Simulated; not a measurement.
# Rb2PtC2 (P-3m1): P_C, q = +1, part 2 of 3

Aim: the structure, spin and electronic states of P_C in Rb2PtC2 (P-3m1) with charge +1. The model is a cell of 40 host atoms with 1 C taken out and 1 P put in.

Plane-wave PAW DFT, PBEsol; relaxation and single points of a defect supercell at fixed charge in a uniform background.

So far: Set-up; Relaxation, PBEsol.

**3. Levels and charges at this geometry**

Level of this step: plane-wave PAW DFT, PBEsol; single point of a charged defect supercell on the structure relaxed with PBEsol.

This run also reports how far each state near the gap is spread.

The input, qp1.point/input.yaml:

```yaml
crystal:
  checkpoint: "../qp1.relax.run"
  host: checkpoint
total_charge: 1
basis:
  ecutwfc: 420
  xc_grid: 2
hamiltonian:
  xc: pbesol
kpoints:
  mp_grid: { grid: [1, 1, 1], shift: [0.25, 0.25, 0.25] }
scf:
  occupations: { method: fixed }
  max_iter: 100
output:
  forces: true
  eigenvalues: true
  charged_corrections:
    epsilon: [3.53, 3.53, 15.04]
    static_epsilon: [6.22, 6.22, 25.74]
    defect_position: [0.5, 0.5, 0.688972]
  eigenstates: { localisation: true }
  populations: true
  band_densities: [{ bands: [v1, v1] }, { bands: [c1, c1] }]
  write_density: true
  write_potential: true
  volumetric_format: npy
checkpoint:
  read: "../qp1.relax.run"
  write: "../qp1.point.run"
  compress: false
  write_wavefunctions: false
  write_every: 100000
```

On the command line:

```sh
> dft run input.yaml --threads 2 --pin off --max-ram 3768MiB --backend cpu --events-out ev --progress --plain --runs-dir out
```

Numbers of over 12 decimals in the logs are rounded to 6 here.

What it wrote:

```text
[...]
crystal.checkpoint: the structure is that of <dir>, a `relax` run, at its step 12: its result, under pbesol at a charge of 1 e; 40 atoms read, 0 with a starting moment; crystal.structure_sha256 for this input is
[...]
Crystal: 40 atoms, lattice volume = 1027.138 Å³
Basis set: ecut = 420 eV, 20021 PW (Γ), exchange–correlation on 144×144×144 points (8 copies of the dense FFT grid, shifted against one another)
Bands: 216, of which v1, the nominal top of the filled ones, is band 176 counted from 1 (175 counted from 0)
Symmetry: 1 space group operations
[...]
k-points: 1
[...]
SCF iter   1: F=—  HF=-154989.673728 eV  |F-HF|=—  |Δ(HF+E_count)|=         —  Δρ=1.38e-6  dr2=4.09e-8  ethr=3.67e-11  ⟨swp⟩=3.0  Hψ=533  notcnv=0
[...]
SCF iter   2: F=-154989.673728 eV  HF=-154989.673728 eV  |F-HF|=1.12e-8  |Δ(HF+E_count)|=   1.33e-8  Δρ=8.26e-7  dr2=1.60e-8  ethr=1.16e-11  ⟨swp⟩=9.0  Hψ=1307  notcnv=0
SCF 1 converged in 2 iterations: F = -154989.673728 eV  dr2 = 1.60e-8
[...]
SCF converged after 2 iterations
Free energy (F): -154989.673728 eV
[...]
Internal energy: -154989.673728 eV  (E = F + TS)
E sigma→0 (E₀):  -154989.673728 eV
Fermi energy:    5.987474 eV
[...]
--- Forces (eV/Å), atoms counted from 1 ---
  atom   1  Rb     0.00117397     0.00167572     0.00048750
  atom   2  Rb    -0.00134958    -0.00466093    -0.00131335
  [... 3 atoms left out ...]
  atom   6  Rb    -0.00145871     0.00050221     0.00260940
  atom   7  Rb    -0.00060724    -0.00007279     0.00030433
  [... 9 atoms left out ...]
  atom  17  Rb     0.00013104    -0.00002210    -0.00050074
  [... 8 atoms left out ...]
  atom  26  Rb     0.00256125     0.00023539     0.00042063
  [... 6 atoms left out ...]
  atom  33  Pt    -0.00543900     0.00007152    -0.00166202
  [... 2 atoms left out ...]
  atom  36  Rb     0.00127903     0.00155111    -0.00032513
  atom  37  Rb     0.00214655     0.00061829     0.00042344
  atom  38  Pt     0.00042519     0.00118710     0.00856833
  atom  39  C      0.00519968     0.00428729     0.00390933
  atom  40  P     -0.00600768    -0.00580404    -0.01312030
  max |Σ_I F_I| component: 2.53e-5 eV/Å
[...]
F Makov-Payne    = n/a  (the rows are of the electrons' constant alone; dft place-levels tells what screens the charge)
[...]
--- Band table (eV) ---
[...]
--- Löwdin populations: 40 sites ---
  site symbol       q [e]
     0     Rb      8.2464
     1     Rb      8.2569
  [... 3 atoms left out ...]
     5     Rb      8.2598
     6     Rb      8.2558
  [... 9 atoms left out ...]
    16     Rb      8.2545
  [... 8 atoms left out ...]
    25     Rb      8.2526
  [... 6 atoms left out ...]
    32     Pt     17.9271
  [... 2 atoms left out ...]
    35     Rb      8.2550
    36     Rb      8.2513
    37     Pt     18.0859
    38      C      4.7581
    39      P      4.9424
  spilling = 0.004665 (of n_electrons = 352.000000)
--- Band densities, each state counted as filled ---
  window                                       electrons  max residual (eV)  cut levels
  bands: [v1, v1]                               2.000000             2.0e-9           0
  bands: [c1, c1]                               2.000000             4.0e-5           0
```

Run time: 21 s. Hardware: 2 threads of Arm Neoverse V1, shared host; peak memory 1.4 GiB; 41 s of CPU time.

States next to the filling edge at the first k-point, on the run's own zero (eigenstates.tsv). The participation number counts the atoms that a state is spread over, of 40; bands count from 0.

| spin | band | energy (eV) | occupation | participation | largest share on | share |
| --- | --- | --- | --- | --- | --- | --- |
| both | 170 | 5.899 | 2.00 | 13.0 | Pt3 | 0.13 |
| both | 171 | 5.929 | 2.00 | 15.0 | Pt13 | 0.11 |
| both | 172 | 5.939 | 2.00 | 9.6 | Pt13 | 0.18 |
| both | 173 | 5.952 | 2.00 | 11.8 | Pt23 | 0.14 |
| both | 174 | 5.970 | 2.00 | 14.1 | Pt3 | 0.13 |
| both | 175 | 5.987 | 2.00 | 14.1 | Pt3 | 0.14 |
| both | 176 | 7.236 | 0.00 | 8.5 | C39 | 0.18 |
| both | 177 | 7.270 | 0.00 | 8.7 | C39 | 0.17 |
| both | 178 | 8.173 | 0.00 | 29.1 | Pt8 | 0.07 |
| both | 179 | 8.217 | 0.00 | 27.9 | Pt18 | 0.06 |
| both | 180 | 8.377 | 0.00 | 25.0 | Pt28 | 0.09 |

Under PBEsol at one point at (¼, ¼, ¼), the highest filled state is spread over 14 of 40 atoms, and the lowest empty one, 1.25 eV above it, is spread over 8 of 40 atoms.

Löwdin populations of the atoms near the centre, and their excess over far atoms of the same element, which can also hold differences between inequivalent host sites (the log counts sites from 0):

| atom | distance from the centre (Å) | electrons | excess |
| --- | --- | --- | --- |
| P40 | 0.37 | 4.942 | - |
| C39 | 1.46 | 4.758 | 0.179 |
| Pt38 | 2.18 | 18.086 | -0.017 |
| Rb26 | 3.20 | 8.253 | 0.002 |
| Rb36 | 3.23 | 8.255 | 0.004 |
| Pt33 | 3.31 | 17.927 | -0.176 |
| Rb6 | 3.60 | 8.260 | 0.009 |
| Rb17 | 3.62 | 8.255 | 0.004 |

Smooth density of the highest filled band in the ac plane at fractional y = 0.500, through the centre, with atoms of Pt and C and P within 0.45 Å of it.

Ten even steps from '_' (0.000 Å⁻³) to '@' (0.062 Å⁻³), each cell a mean:
```
**@@==..________________________________________________::@@
__----..________________________________________________::==
____________________________________________________________
__..____________________________________________________..::
::==::________________________________________________..--==
__::::________________________________________________..::::
..--::________________________________________________..--::
--==..________________________________________________..::--
__..________________________________________________________
__..____________________________________________________..__
++**..________________________________________________::**--
##--__________________________________________________..==**
@@@@::________________________________________________..++##
..==..________________________________________________..--::
____________________________________________________________
....____________________________________________________....
----..________________________________________________..--==
__::..________________________________________________..::::
..--::________________________________________________..::--
::--..__________________________________________________::==
____________________________________________________________
__....__________________________________________________....
::##--________________________________________________..==%%
**++..__________________________________________________::%%
```
Columns run along a (10.7 Å), rows up along c (10.4 Å). Atoms in or near the plane, at fractional coordinates: Pt at (0.01, 0.00), C at (0.00, 0.31), C at (0.00, 0.19), Pt at (0.99, 0.50), C at (0.00, 0.81), C at (0.00, 0.69), Pt at (0.54, 0.00), C at (0.49, 0.30), C at (0.52, 0.19), Pt at (0.46, 0.48), C at (0.53, 0.83), P at (0.46, 0.69).

Smooth density of the lowest empty band in the ac plane at fractional y = 0.500, through the centre, with atoms of Pt and C and P within 0.45 Å of it.

Ten steps, logarithmic in the rise over the least value, from '0' (0.00 Å⁻³) to '9' (0.23 Å⁻³), each cell a mean:
```
110000001123337978633321000012
010000000123445536543321000000
000000000023567635544321000000
000000000012579999764321000000
000000011222468899864310000000
000000123445544367643210000000
000000124567861333221000000000
000000124578862554200000000000
000000123566645775421000000000
000000123444445665432100000000
010000122344664555443210000012
121000122334787854443210000002
200000112333466855443210001121
100000112345665875432210000000
000000012345552455432100000000
010000012234565765321000000000
110000001234677875321000000011
010000000123566355321000000010
010000000012456466532100000011
010000000012468777543210000011
000000000012456535543211000000
000000000123456536654321000000
111000001123457858754321000001
111100001223435866444321100001
```
Columns run along a (10.7 Å), rows up along c (10.4 Å). Atoms in or near the plane, at fractional coordinates: Pt at (0.01, 0.00), C at (0.00, 0.31), C at (0.00, 0.19), Pt at (0.99, 0.50), C at (0.00, 0.81), C at (0.00, 0.69), Pt at (0.54, 0.00), C at (0.49, 0.30), C at (0.52, 0.19), Pt at (0.46, 0.48), C at (0.53, 0.83), P at (0.46, 0.69).

Electrostatic potential energy in the ac plane at fractional y = 0.500, through the centre, with atoms of Pt and C and P within 0.45 Å of it. With pseudopotentials it is smooth inside the atoms' cores, unlike the true potential.

Values in eV, 13 rows by 16 columns, each cell a mean:
```
-52 -11   9   8   8   9   9  -9 -48 -29   5   9   9  10   5 -34
-13   6  10   8   7   8   9  -1 -31  -3   9   9   8   9   9  -4
-50   2  10   8   8   8   7 -10 -47  -8   9   8   8   9   8 -28
-34   6  10   9   8   7 -11 -49 -25   6   9   8   8   9   8 -26
-24   7  10   8   8   8  -9 -44 -21   6   9   7   7   9   8 -19
-28   3  10   9   9   9  -1 -22  -8   8   9   8   8   9   4 -27
-62  -8   9   9   9   7 -25 -67 -47   3   9   8   9   9  -7 -61
-16   6  10   8   8   8  -5 -35 -18   7   9   8   8   9   6 -16
-36   6   9   8   8   9   6 -30 -27   7   9   7   7   9   8 -27
-30   6  10   8   8   9   7 -25 -32   4   9   8   8   9   9 -18
-52   1   9   8   7   8   9 -13 -59  -8   9   8   8   9   9 -27
-11   6   9   8   7   8   9   2 -16  -2   8   9   8   9   9  -2
-61 -17   9   9   8   9   8 -19 -64 -45   3   9   9  10   4 -43
```
Columns run along a (10.7 Å; values clipped at the 3rd and 97th percentile), rows up along c (10.4 Å). Atoms in or near the plane, at fractional coordinates: Pt at (0.01, 0.00), C at (0.00, 0.31), C at (0.00, 0.19), Pt at (0.99, 0.50), C at (0.00, 0.81), C at (0.00, 0.69), Pt at (0.54, 0.00), C at (0.49, 0.30), C at (0.52, 0.19), Pt at (0.46, 0.48), C at (0.53, 0.83), P at (0.46, 0.69).

(Continued in part 3 of 3.)

[Logs are printed without paths, hosts, clocks, repeated set-up lines and the standing remarks that a program may print on its own settings, such as how far it seeks lower states.]

[Hosts, paths, dates, database ids (printed as entryN), source tags and the programs' standing remarks are cut or masked in the printed files.]

[A defect's name tells the site on which it was built; relaxed atoms can leave that site.]

[For some hosts the program warned that the k-mesh of the response run may be too coarse for force constants and the static dielectric constant; such warnings are not shown here.]
